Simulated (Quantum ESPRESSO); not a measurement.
# Monolayer Al2O3: surface electronic structure, part 2 of 8

Wanted: the bands by layer, the work function or ionisation potential, and valence spectra of monolayer Al2O3.

Quantum ESPRESSO 7.5; DFT, PBEsol, plane waves, ultrasoft GBRV pseudopotentials, scalar-relativistic (the session's first sound run).

So far, gap on the k-mesh (eV): step 2 (the crystal that the slab is cut from) 4.77.

### Step 3. Relaxation

System of this step: Al2O3. The cell holds 5 atoms: 3 O and 2 Al. Its edges and angles: a = 2.884 Å, b = 2.884 Å, c = 19.151 Å, α = 90.0°, β = 90.0°, γ = 120.0°. It derives from Al2O3. How the cell was made: sheets cut from a layered crystal; 1 sheet. Regions: L1, 1 atom (1 O); L2, 1 atom (1 Al); L3, 1 atom (1 O); in, 1 atom (1 Al); rest, 1 atom (1 O). Vacuum lies along c.

The cut or typed positions aren't at rest, and spectra shift with geometry, so the relaxation comes first. A dispersion term is on.

relax.in reads:

```
&control
  calculation = 'relax'
  prefix = 'pes'
  outdir = './tmp'
  pseudo_dir = './pp'
  tprnfor = .true.
  nstep = 45
  forc_conv_thr = 0.00117
/
&system
  ibrav = 0
  nat = 5
  ntyp = 2
  ecutwfc = 40.0
  ecutrho = 200.0
  occupations = 'smearing'
  nbnd = 20
  smearing = 'fd'
  degauss = 0.00147
  vdw_corr = 'dft-d3'
  dftd3_version = 4
/
&electrons
  conv_thr = 5e-09
  mixing_beta = 0.3
  electron_maxstep = 120
  mixing_mode = 'local-TF'
/
&ions
/
ATOMIC_SPECIES
O 15.9990 o_pbesol_v1.2.uspp.F.UPF
Al 26.9815 al_pbesol_v1.uspp.F.UPF
CELL_PARAMETERS angstrom
 2.884324948 0.000000000 0.000000000
 -1.442162474 2.497898678 0.000000000
 0.000000000 0.000000000 19.151436989
ATOMIC_POSITIONS crystal
O 0.333333333 0.666666667 0.608384478
Al 0.000000000 0.000000000 0.573124620
O 0.666666667 0.333333333 0.500000000
Al 0.000000000 0.000000000 0.426875380
O 0.333333333 0.666666667 0.391615522
K_POINTS automatic
12 12 1 0 0 0
```

Started as:

```console
OMP_NUM_THREADS=1 mpirun -n 8 pw.x -nk 8 -in relax.in > relax.out
```

Log:

```text
[banner, memory and clock lines left out]
Program PWSCF v.7.5 starts

          URL

     Message from routine setup:
     using ibrav=0 with symmetry is DISCOURAGED, use correct ibrav instead

     G-vector sticks info

     bravais-lattice index     =            0
     lattice parameter (alat)  =       5.4506  a.u.
     unit-cell volume          =     931.1443 (a.u.)^3
     number of atoms/cell      =            5
     number of atomic types    =            2
     number of electrons       =        24.00
     number of Kohn-Sham states=           20
     kinetic-energy cutoff     =      40.0000  Ry
     charge density cutoff     =     200.0000  Ry
     scf convergence threshold =      5.0E-09
     mixing beta               =       0.3000
     number of iterations used =            8  local-TF  mixing
     energy convergence thresh.=      1.0E-04
     force convergence thresh. =      1.2E-03
     Exchange-correlation= SLA  PW   PSX  PSC
                           (   1   4  10   8   0   0   0)
     nstep                     =           45

     celldm(1)=   5.450584  celldm(2)=   0.000000  celldm(3)=   0.000000
     celldm(4)=   0.000000  celldm(5)=   0.000000  celldm(6)=   0.000000

     crystal axes: (cart. coord. in units of alat)
               a(1) = (   1.000000   0.000000   0.000000 )
               a(2) = (  -0.500000   0.866025   0.000000 )
               a(3) = (   0.000000   0.000000   6.639833 )

     reciprocal axes: (cart. coord. in units 2 pi/alat)
               b(1) = (  1.000000  0.577350 -0.000000 )
               b(2) = (  0.000000  1.154701  0.000000 )
               b(3) = (  0.000000 -0.000000  0.150606 )

     PseudoPot. # 1 for O  read from file:
     ./pp/o_pbesol_v1.2.uspp.F.UPF
     Pseudo is Ultrasoft + core correction, Zval =  6.0
     Generated by new atomic code, or converted to UPF format
     Using radial grid of  737 points,  5 beta functions with:
                l(1) =   0
                l(2) =   0
                l(3) =   1
                l(4) =   1
                l(5) =   2
     Q(r) pseudized with  8 coefficients,  rinner =    0.900   0.900   0.900
                                                       0.900   0.900

     PseudoPot. # 2 for Al read from file:
     ./pp/al_pbesol_v1.uspp.F.UPF
     Pseudo is Ultrasoft + core correction, Zval =  3.0
     Generated by new atomic code, or converted to UPF format
     Using radial grid of  893 points,  3 beta functions with:
                l(1) =   0
                l(2) =   1
                l(3) =   2
     Q(r) pseudized with  8 coefficients,  rinner =    0.900   0.900   0.900
                                                       0.900   0.900

     atomic species   valence    mass     pseudopotential
     O                 6.00    15.99900     O ( 1.00)
     Al                3.00    26.98150     Al( 1.00)

     12 Sym. Ops. (no inversion) found

   Cartesian axes

     site n.     atom                  positions (alat units)
         1        O      tau(   1) = (  -0.0000000   0.5773503   4.0395715  )
         2        Al     tau(   2) = (   0.0000000   0.0000000   3.8054520  )
         3        O      tau(   3) = (   0.5000000   0.2886751   3.3199167  )
         4        Al     tau(   4) = (   0.0000000   0.0000000   2.8343814  )
         5        O      tau(   5) = (  -0.0000000   0.5773503   2.6002618  )

     DFT-D3 Dispersion Correction (3-body terms):
       Reference C6 values for interpolation:

         atom   Coordination number   C6
         O          0.000            31.01
         O          0.993            25.63
         O          1.989            20.74
         Al         0.000          1081.08
         Al         0.965           875.51
         Al         1.931           513.50
         Al         2.915           307.19

       Values used:

         atom   Coordination number  R0_AB[au]  C6      C8
         O          3.028            2.345     20.74    418.58
         Al        10.288            3.789    307.19  29441.29
         O          4.724            2.345     20.74    418.58
         Al        10.288            3.789    307.19  29441.29
         O          3.028            2.345     20.74    418.58

         Molecular C6 ( Ry / a.u.^6 ) =      2266.48

     number of k points=    19  Fermi-Dirac smearing, width (Ry)=  0.0015
                       cart. coord. in units 2pi/alat
        k(    1) = (   0.0000000   0.0000000   0.0000000), wk =   0.0138889
        k(    2) = (   0.0000000   0.0962250   0.0000000), wk =   0.0833333
        k(    3) = (   0.0000000   0.1924501   0.0000000), wk =   0.0833333
        k(    4) = (   0.0000000   0.2886751   0.0000000), wk =   0.0833333
        k(    5) = (   0.0000000   0.3849002   0.0000000), wk =   0.0833333
        k(    6) = (   0.0000000   0.4811252   0.0000000), wk =   0.0833333
        k(    7) = (   0.0000000  -0.5773503   0.0000000), wk =   0.0416667
        k(    8) = (   0.0833333   0.1443376   0.0000000), wk =   0.0833333
        k(    9) = (   0.0833333   0.2405626   0.0000000), wk =   0.1666667
        k(   10) = (   0.0833333   0.3367877   0.0000000), wk =   0.1666667
        k(   11) = (   0.0833333   0.4330127   0.0000000), wk =   0.1666667
        k(   12) = (   0.0833333   0.5292377   0.0000000), wk =   0.1666667
        k(   13) = (   0.1666667   0.2886751   0.0000000), wk =   0.0833333
        k(   14) = (   0.1666667   0.3849002   0.0000000), wk =   0.1666667
        k(   15) = (   0.1666667   0.4811252   0.0000000), wk =   0.1666667
        k(   16) = (   0.1666667   0.5773503   0.0000000), wk =   0.0833333
        k(   17) = (   0.2500000   0.4330127   0.0000000), wk =   0.0833333
        k(   18) = (   0.2500000   0.5292377   0.0000000), wk =   0.1666667
        k(   19) = (   0.3333333   0.5773503   0.0000000), wk =   0.0277778

     Dense  grid:    44623 G-vectors     FFT dimensions: (  25,  25, 180)

     Smooth grid:    31549 G-vectors     FFT dimensions: (  24,  24, 150)

     Initial potential from superposition of free atoms

     starting charge      23.9953, renormalised to      24.0000

     negative rho (up, down):  1.410E-04 0.000E+00
     Starting wfcs are   20 randomized atomic wfcs

     per-process dynamical memory:    40.7 Mb

     Self-consistent Calculation

     iteration #  1     ecut=    40.00 Ry     beta= 0.30
     Davidson diagonalization with overlap
     ethr =  1.00E-02,  avg # of iterations =  6.9

     negative rho (up, down):  5.678E-07 0.000E+00

     total energy              =    -110.74752940 Ry
     estimated scf accuracy    <       1.05479829 Ry

[...]
Total force =     0.004650     Total SCF correction =     0.000013
     Energy error            =      9.6E-05 Ry
     Gradient error          =      3.2E-03 Ry/Bohr

     number of scf cycles    =   4
     number of bfgs steps    =   3

     energy             old  =    -110.6605184608 Ry
     energy             new  =    -110.6606141225 Ry

     CASE: energy            _new < energy            _old

     new trust radius        =       0.0144694045 bohr
     new conv_thr            =            5.0E-11 Ry

ATOMIC_POSITIONS (crystal)
O                0.3333333330        0.6666666670        0.6073452160
Al              -0.0000000000       -0.0000000000        0.5722623035
O                0.6666666670        0.3333333330        0.5000000000
Al              -0.0000000000        0.0000000000        0.4277376965
O                0.3333333330        0.6666666670        0.3926547840

     XML data file
     NEW-OLD atomic charge density approx. for the potential

[...]
per-process dynamical memory:    47.5 Mb

     Self-consistent Calculation

[...]
total energy              =    -110.66065872 Ry
[...]
iteration #  7     ecut=    40.00 Ry     beta= 0.30
     Davidson diagonalization with overlap
     ethr =  1.05E-09,  avg # of iterations =  1.0

[...]
total energy              =    -110.66065861 Ry
     estimated scf accuracy    <       0.00000014 Ry

     iteration #  8     ecut=    40.00 Ry     beta= 0.30
     Davidson diagonalization with overlap
     ethr =  5.75E-10,  avg # of iterations =  2.0

     negative rho (up, down):  2.803E-04 0.000E+00

     total energy              =    -110.66065865 Ry
     estimated scf accuracy    <       0.00000009 Ry

     iteration #  9     ecut=    40.00 Ry     beta= 0.30
     Davidson diagonalization with overlap
     ethr =  3.83E-10,  avg # of iterations =  1.5

     negative rho (up, down):  2.939E-04 0.000E+00

     total energy              =    -110.66065864 Ry
     estimated scf accuracy    <          8.3E-09 Ry

     iteration # 10     ecut=    40.00 Ry     beta= 0.30
     Davidson diagonalization with overlap
     ethr =  3.48E-11,  avg # of iterations =  2.0

     negative rho (up, down):  2.977E-04 0.000E+00

     total energy              =    -110.66065863 Ry
     estimated scf accuracy    <          3.6E-09 Ry

     iteration # 11     ecut=    40.00 Ry     beta= 0.30
     Davidson diagonalization with overlap
     ethr =  1.48E-11,  avg # of iterations =  2.0

     negative rho (up, down):  2.982E-04 0.000E+00

     total energy              =    -110.66065863 Ry
     estimated scf accuracy    <          4.3E-10 Ry

     iteration # 12     ecut=    40.00 Ry     beta= 0.30
     Davidson diagonalization with overlap
     ethr =  1.81E-12,  avg # of iterations =  2.0

     negative rho (up, down):  2.983E-04 0.000E+00

     total energy              =    -110.66065863 Ry
     estimated scf accuracy    <          1.7E-10 Ry

     iteration # 13     ecut=    40.00 Ry     beta= 0.30
     Davidson diagonalization with overlap
     ethr =  7.19E-13,  avg # of iterations =  1.0

     negative rho (up, down):  2.984E-04 0.000E+00

     total energy              =    -110.66065863 Ry
     estimated scf accuracy    <          8.1E-11 Ry

     iteration # 14     ecut=    40.00 Ry     beta= 0.30
     Davidson diagonalization with overlap
     ethr =  3.38E-13,  avg # of iterations =  2.0

     negative rho (up, down):  2.983E-04 0.000E+00

     End of self-consistent calculation

[...]
k = 0.0000-0.5774 0.0000 (  3892 PWs)   bands (ev):

[...]
k = 0.0833 0.5292 0.0000 (  3939 PWs)   bands (ev):

[...]
8.7253   9.1816   9.4756   9.8919

          k = 0.1667 0.2887 0.0000 (  3975 PWs)   bands (ev):

[...]
6.9636   7.4423   7.9017   8.6780

          k = 0.1667 0.3849 0.0000 (  3981 PWs)   bands (ev):

[...]
7.3202   8.0230   8.5097   9.0435

          k = 0.1667 0.4811 0.0000 (  3966 PWs)   bands (ev):

[...]
8.2516   8.9289   9.3494   9.5179

          k = 0.1667 0.5774 0.0000 (  3960 PWs)   bands (ev):

   -20.1997 -19.8590 -19.6794  -9.3256  -9.0717  -7.6914  -6.9118  -6.5770
    -5.3962  -5.1769  -4.2719  -3.6372   5.1361   5.9037   6.4643   7.8319
     9.1562   9.4444   9.4903  10.0992

          k = 0.2500 0.4330 0.0000 (  3983 PWs)   bands (ev):

   -20.4299 -19.9390 -19.5862  -8.8577  -8.7961  -7.8291  -6.7511  -6.6825
    -5.6528  -5.3976  -4.0200  -3.6453   5.3803   6.3061   7.1201   7.6738
     7.8780   8.9806   9.1935   9.4417

          k = 0.2500 0.5292 0.0000 (  3976 PWs)   bands (ev):

   -20.1080 -19.8199 -19.6916  -9.1096  -8.7978  -7.6883  -7.1784  -7.1409
    -5.9816  -5.0330  -4.3148  -3.5231   5.7276   6.1024   7.0894   8.3719
     8.8351   9.2401   9.6156   9.8696

          k = 0.3333 0.5774 0.0000 (  3966 PWs)   bands (ev):

   -19.9032 -19.8153 -19.7772  -9.0802  -8.6298  -7.6908  -7.4998  -7.2886
    -6.3230  -4.7418  -4.5528  -3.4627   6.0228   6.0719   7.2819   9.0956
     9.1064   9.2153   9.4096   9.6184

     the Fermi energy is    -1.8245 ev

!    total energy              =    -110.66065863 Ry
     estimated scf accuracy    <          1.4E-12 Ry
     smearing contrib. (-TS)   =       0.00000000 Ry
     internal energy E=F+TS    =    -110.66065863 Ry

     The total energy is F=E-TS. E is the sum of the following terms:
     one-electron contribution =    -849.46052834 Ry
     hartree contribution      =     432.58707346 Ry
     xc contribution           =     -30.67079846 Ry
     ewald contribution        =     336.92553226 Ry
     DFT-D3 Dispersion         =      -0.04193756 Ry

     convergence has been achieved in  14 iterations

     negative rho (up, down):  2.983E-04 0.000E+00

     Forces acting on atoms (cartesian axes, Ry/au):

     atom    1 type  1   force =    -0.00000000   -0.00000000   -0.00076805
     atom    2 type  2   force =     0.00000000    0.00000000    0.00110895
     atom    3 type  1   force =    -0.00000000   -0.00000000    0.00000000
     atom    4 type  2   force =     0.00000000    0.00000000   -0.00110895
     atom    5 type  1   force =     0.00000000    0.00000000    0.00076805

     Total force =     0.001908     Total SCF correction =     0.000003
     Energy error            =      4.5E-05 Ry
     Gradient error          =      1.1E-03 Ry/Bohr

     bfgs converged in   5 scf cycles and   4 bfgs steps
     (criteria: energy <  1.0E-04 Ry, force <  1.2E-03 Ry/Bohr)

     End of BFGS Geometry Optimization

     Final energy             =    -110.6606586327 Ry

     File ./tmp/pes.bfgs deleted, as requested
Begin final coordinates

ATOMIC_POSITIONS (crystal)
O                0.3333333330        0.6666666670        0.6073452160
Al              -0.0000000000       -0.0000000000        0.5722623035
O                0.6666666670        0.3333333330        0.5000000000
Al              -0.0000000000        0.0000000000        0.4277376965
O                0.3333333330        0.6666666670        0.3926547840
End final coordinates

     XML data file, charge density, pseudopotentials, collected wavefunctions

                                        0.00s GPU  (     698 calls)

Note: The following floating-point exceptions are signalling: IEEE_UNDERFLOW_FLAG
Note: The following floating-point exceptions are signalling: IEEE_UNDERFLOW_FLAG
Note: The following floating-point exceptions are signalling: IEEE_UNDERFLOW_FLAG
Note: The following floating-point exceptions are signalling: IEEE_UNDERFLOW_FLAG
Note: The following floating-point exceptions are signalling: IEEE_UNDERFLOW_FLAG
Note: The following floating-point exceptions are signalling: IEEE_UNDERFLOW_FLAG
Note: The following floating-point exceptions are signalling: IEEE_UNDERFLOW_FLAG
Note: The following floating-point exceptions are signalling: IEEE_UNDERFLOW_FLAG
```

The job ended after 39 s (8 MPI ranks of Arm Neoverse V2, shared host; 5.2 min of CPU time).

Relaxation path:

```csv
step,energy less that of the first step (eV),largest force (eV/Å)
1,0.0000,0.1817
2,-0.0015,0.1218
3,-0.0029,0.1170
4,-0.0042,0.0832
5,-0.0049,0.0285
```

The atoms that moved most (Å):

```csv
atom,dx,dy,dz,length
O5,0.000,0.000,0.020,0.020
O1,0.000,0.000,-0.020,0.020
Al4,0.000,0.000,0.017,0.017
Al2,0.000,0.000,-0.017,0.017
```

Final coordinates:

```xyz
5
Lattice="2.8843 0.0000 0.0000 -1.4422 2.4979 0.0000 0.0000 0.0000 19.1514" Properties=species:S:1:pos:R:3
O     0.0000    1.6653   11.6315
Al    0.0000    0.0000   10.9596
O     1.4422    0.8326    9.5757
Al    0.0000    0.0000    8.1918
O     0.0000    1.6653    7.5199
```

Numbers from this step:

| Quantity | Value |
| --- | --- |
| free energy | -1505.6150 eV |
| Fermi energy | -1.825 eV |
| gap on the k-mesh | 4.826 eV |

The relaxation ends 1.0 meV an atom lower, with a largest force of 0.029 eV/Å.

(Part 2 of 8 ends here.)

[Logs are printed without paths, hosts, clocks, repeated set-up lines and the standing remarks that a program may print on its own settings, such as how far it seeks lower states.]

[Hosts, paths, dates, database ids (printed as entryN), source tags and the programs' standing remarks are cut or masked in the printed files.]

[Maps of the electrostatic potential energy from the unnamed code leave out the sawtooth potential of an applied field or a dipole correction, so their vacuum need not be flat; work functions include it.]
